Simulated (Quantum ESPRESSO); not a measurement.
# Trilayer MgCl2: surface electronic structure, part 5 of 5

Aim: the bands that angle-resolved photoemission would see on trilayer MgCl2, and the vacuum level.

Quantum ESPRESSO 7.5; DFT, PBEsol, plane waves, ultrasoft GBRV pseudopotentials, scalar-relativistic.

So far: The structure; Relaxing the atoms; Self-consistent run; Planar potential and vacuum level; Projected DOS and spectra; Bands by layer.

### Step 6. Bands by layer (continued)

A(k,E), top over k along the path and E. Zero: valence-band maximum.

Ten even steps from '_' (0.00 eV⁻¹) to '@' (1.69 eV⁻¹), each cell a mean:
```
________________::::::::::::::::::..________________________
__________________..::::::::::..____________________________
______________________......________________________________
____________________________________________________________
____________________________________________________________
____________________________________________________________
____________________________________________________________
____________________________________________________________
____________________________________________________________
________________..................................__________
::::::----==++++**####%%%%%%%%%%%%%%%%%%%%%%####++==----::::
%%%%@@%%%%%%######****++++++++++==++++++******##@@@@@@@@@@%%
@@%%%%%%##########%%%%@@@@@@%%##++++==============++**##%%@@
====++++++++++******++++++++******==----::::::------========
::::------==----::............::--++++++============------::
::::::::....______________________....::------::::::::::::::
____________________________________________________________
____________________________________________________________
____________________________________________________________
____________________________________________________________
____________________________________________________________
____________________________________________________________
```
Columns: k along the path (Å⁻¹) from 0 to 2.73; rows upwards: E (eV) from -7.04 to 6.36.

A(k,E), middle over k along the path and E. Zero: valence-band maximum.

Ten even steps from '0' (0.01 eV⁻¹) to '9' (2.45 eV⁻¹), each cell a mean:
```
100000001122222222111000000001
000000000111111100000000000000
000000000001111000000000000000
000000000000000000000000000000
000000000000000000000000000000
000000000000000000000000000000
000000000000000000000000000000
000000000000000000000000000000
000000000000000000000000000000
000000111111111111111111000000
333445677889998887777766543333
566665555554445555566666777665
998888877778998777777777667899
555554557776666655433334566655
233345543211112234333332222222
333321100000000001223333333333
000000000000000000000000000000
000000000000000000000000000000
000000000000000000000000000000
000000000000000000000000000000
000000000000000000000000000000
000000000000000000000000000000
```
Columns: k along the path (Å⁻¹) from 0 to 2.73; rows upwards: E (eV) from -7.04 to 6.36.

Peaks of A(k,E) at the labelled points: for each region the eleven nearest the zero at most, each over 6 % of that point's highest, and the highest may be left out; weight and spread sum the levels within three half widths or 0.3 eV, so near peaks share levels. Peaks of the spectral function, the first 40 of 41 rows:

```
point  weight on  E (eV)  A (1/eV)  weight near the peak  rms spread of levels (eV)
    M      total      -3      3.23                     3                      0.199
    M      total   -1.06     10.25                    11                       0.28
    M        top   -2.76     0.638                 0.542                      0.174
    M        top    -0.9       2.3                 2.264                       0.27
    M     middle    -3.2     1.059                  0.95                      0.232
    M     middle   -2.74     0.891                  0.95                      0.232
    M     middle   -2.04     1.126                 1.436                      0.232
    M     middle   -1.52     2.147                 3.093                      0.346
    M     middle   -1.12     2.975                 3.263                      0.297
    M     middle   -0.12     1.053                  0.91                      0.286
    Γ      total    -1.4     9.915                     9                      0.234
    Γ      total   -0.12     10.07                     8                      0.189
    Γ      total    4.96     1.968                     2                      0.241
    Γ      total    5.42     2.111                     2                      0.241
    Γ      total    6.22     2.938                     3                      0.235
    Γ        top    -1.3     2.023                 1.602                      0.187
    Γ        top   -0.62     0.993                 1.487                      0.356
    Γ        top    -0.1     1.888                 1.558                       0.22
    Γ        top    4.96     0.375                 0.504                      0.226
    Γ        top    5.42     0.638                 0.504                      0.226
    Γ        top     6.1     0.647                 0.571                      0.242
    Γ     middle   -1.44     3.207                 2.566                      0.187
    Γ     middle   -0.14     3.101                 2.337                      0.126
    Γ     middle    4.94     0.654                 0.441                      0.173
    Γ     middle    6.24     0.968                 0.909                      0.214
    X      total   -2.84     3.374                     3                      0.182
    X      total   -2.08      3.04                     3                      0.344
    X      total    -1.8     3.395                     5                      0.348
    X      total    -1.2     7.541                     7                      0.221
    X      total    -0.8     6.436                     9                       0.33
    X      total   -0.06     7.469                     6                      0.205
    X        top   -2.66     1.209                 1.001                      0.214
    X        top    -1.8     0.571                 0.587                      0.294
    X        top   -1.32     0.722                   1.1                      0.393
    X        top   -0.76     1.177                 1.039                      0.273
    X        top   -0.02      1.92                 1.431                       0.18
    X     middle   -3.06     1.061                 0.919                      0.202
    X     middle   -2.68     0.875                 1.398                      0.413
    X     middle   -2.12     1.078                 0.848                      0.283
    X     middle   -1.24     2.385                 2.071                      0.235
```

States with weight above 0.08 nearest the zero at M of the zone, within the window kept, -3.2 to 6.7 eV (levels that the program groups as degenerate share a row):

```
E (eV)  weight, total  weight, top  weight, middle
 -1.66           1.00         0.07            0.52
 -1.51           1.00         0.11            0.47
 -1.44           1.00         0.20            0.09
 -1.15           2.00         0.17            0.84
 -1.14           1.00         0.26            0.33
 -1.01           2.00         0.34            0.39
 -0.87           2.00         0.79            0.28
 -0.71           1.00         0.27            0.34
 -0.36           1.00         0.23            0.09
 -0.10           1.00         0.09            0.49
```

States with weight above 0.08 nearest the zero at Γ of the zone, within the window kept, -3.2 to 6.7 eV (levels that the program groups as degenerate share a row):

```
E (eV)  weight, total  weight, top  weight, middle
 -1.70           1.00         0.25            0.27
 -1.48           2.00         0.09            1.06
 -1.40           2.00         0.19            0.58
 -1.29           2.00         0.83            0.25
 -1.06           1.00         0.24            0.33
 -0.63           1.00         0.31            0.06
 -0.26           1.00         0.15            0.38
 -0.18           2.00         0.26            0.97
 -0.08           2.00         0.54            0.05
 -0.01           2.00         0.31            0.87
```

States with weight above 0.08 nearest the zero at X of the zone, within the window kept, -3.2 to 6.7 eV (levels that the program groups as degenerate share a row):

```
E (eV)  weight, total  weight, top  weight, middle
 -1.15           1.00         0.00            0.00
 -1.03           1.00         0.09            0.37
 -0.78           1.00         0.30            0.31
 -0.78           1.00         0.19            0.04
 -0.56           1.00         0.09            0.41
 -0.35           1.00         0.24            0.08
 -0.07           1.00         0.01            0.54
 -0.06           1.00         0.01            0.40
 -0.04           1.00         0.09            0.45
  0.00           1.00         0.99            0.01
```

### Step 7. Results

| Item | Value |
| --- | --- |
| ionisation potential | 8.05 eV |
| electron affinity (Kohn–Sham) | 3.11 eV |

In words: The valence top of trilayer MgCl2 lies 8.05 eV below the vacuum and the lowest empty level 3.11 eV. The gap on the path is nearly direct (the least direct gap, at Γ, is within 0.03 eV). At 21.2 eV the valence spectrum has its highest listed peaks within 10.8 eV at 0.3 eV (Cl 3p) and 1.3 eV (Cl 3p). At 1486.7 eV the valence spectrum has its highest listed peaks within 13 eV at 0.3 eV (Cl 3p), 1.3 eV (Cl 3p) and 12.7 eV (Cl 3s). The shell named is the one with most of the intensity, cross sections included, not always the one with most states there. In the main run, from 1486.7 eV towards hard X-rays the Cl 3s share grows by 27 points, as its cross section falls more slowly with photon energy than those of the shells it gains on. The structure comes from a computed Materials Project entry, not from a measurement. The in-plane lattice is the parent's, not this functional's own, and band edges are sensitive to such strain. The affinity uses the Kohn–Sham gap, which is too small, so the true affinity is lower and the true ionisation potential usually higher.

Wall times in the study that this comes from, which may hold more runs than are used here (MgCl2, 9 atoms, cutoff 544.2 eV), on shared hosts:

| program | run | level | k-mesh | hardware | wall time |
| --- | --- | --- | --- | --- | --- |
| Quantum ESPRESSO's pw.x | relaxation of atoms | PBEsol+D3(BJ) | 6×6×1 | 4 MPI ranks of Arm Neoverse V1 | 32 min |
| Quantum ESPRESSO's pw.x | SCF | PBEsol | 8×8×1 | 4 MPI ranks of Arm Neoverse V1 | 99 s |
| Quantum ESPRESSO's pp.x and average.x | post-processing | PBEsol | 8×8×1 | 1 thread of Arm Neoverse V1 | 2.9 s |
| Quantum ESPRESSO's projwfc.x | projections | PBEsol | 8×8×1 | 4 MPI ranks of Arm Neoverse V1 | 1.8 s |
| Quantum ESPRESSO's pw.x | bands at fixed density | PBEsol | – | 4 MPI ranks of Arm Neoverse V1 | 3.4 min |

Each time is that of one step. Some steps read the files of earlier runs, which need not all be listed here.

[Logs are printed without paths, hosts, clocks, repeated set-up lines and the standing remarks that a program may print on its own settings, such as how far it seeks lower states.]

[Hosts, paths, dates, database ids (printed as entryN), source tags and the programs' standing remarks are cut or masked in the printed files.]

[Maps of the electrostatic potential energy from the unnamed code leave out the sawtooth potential of an applied field or a dipole correction, so their vacuum need not be flat; work functions include it.]
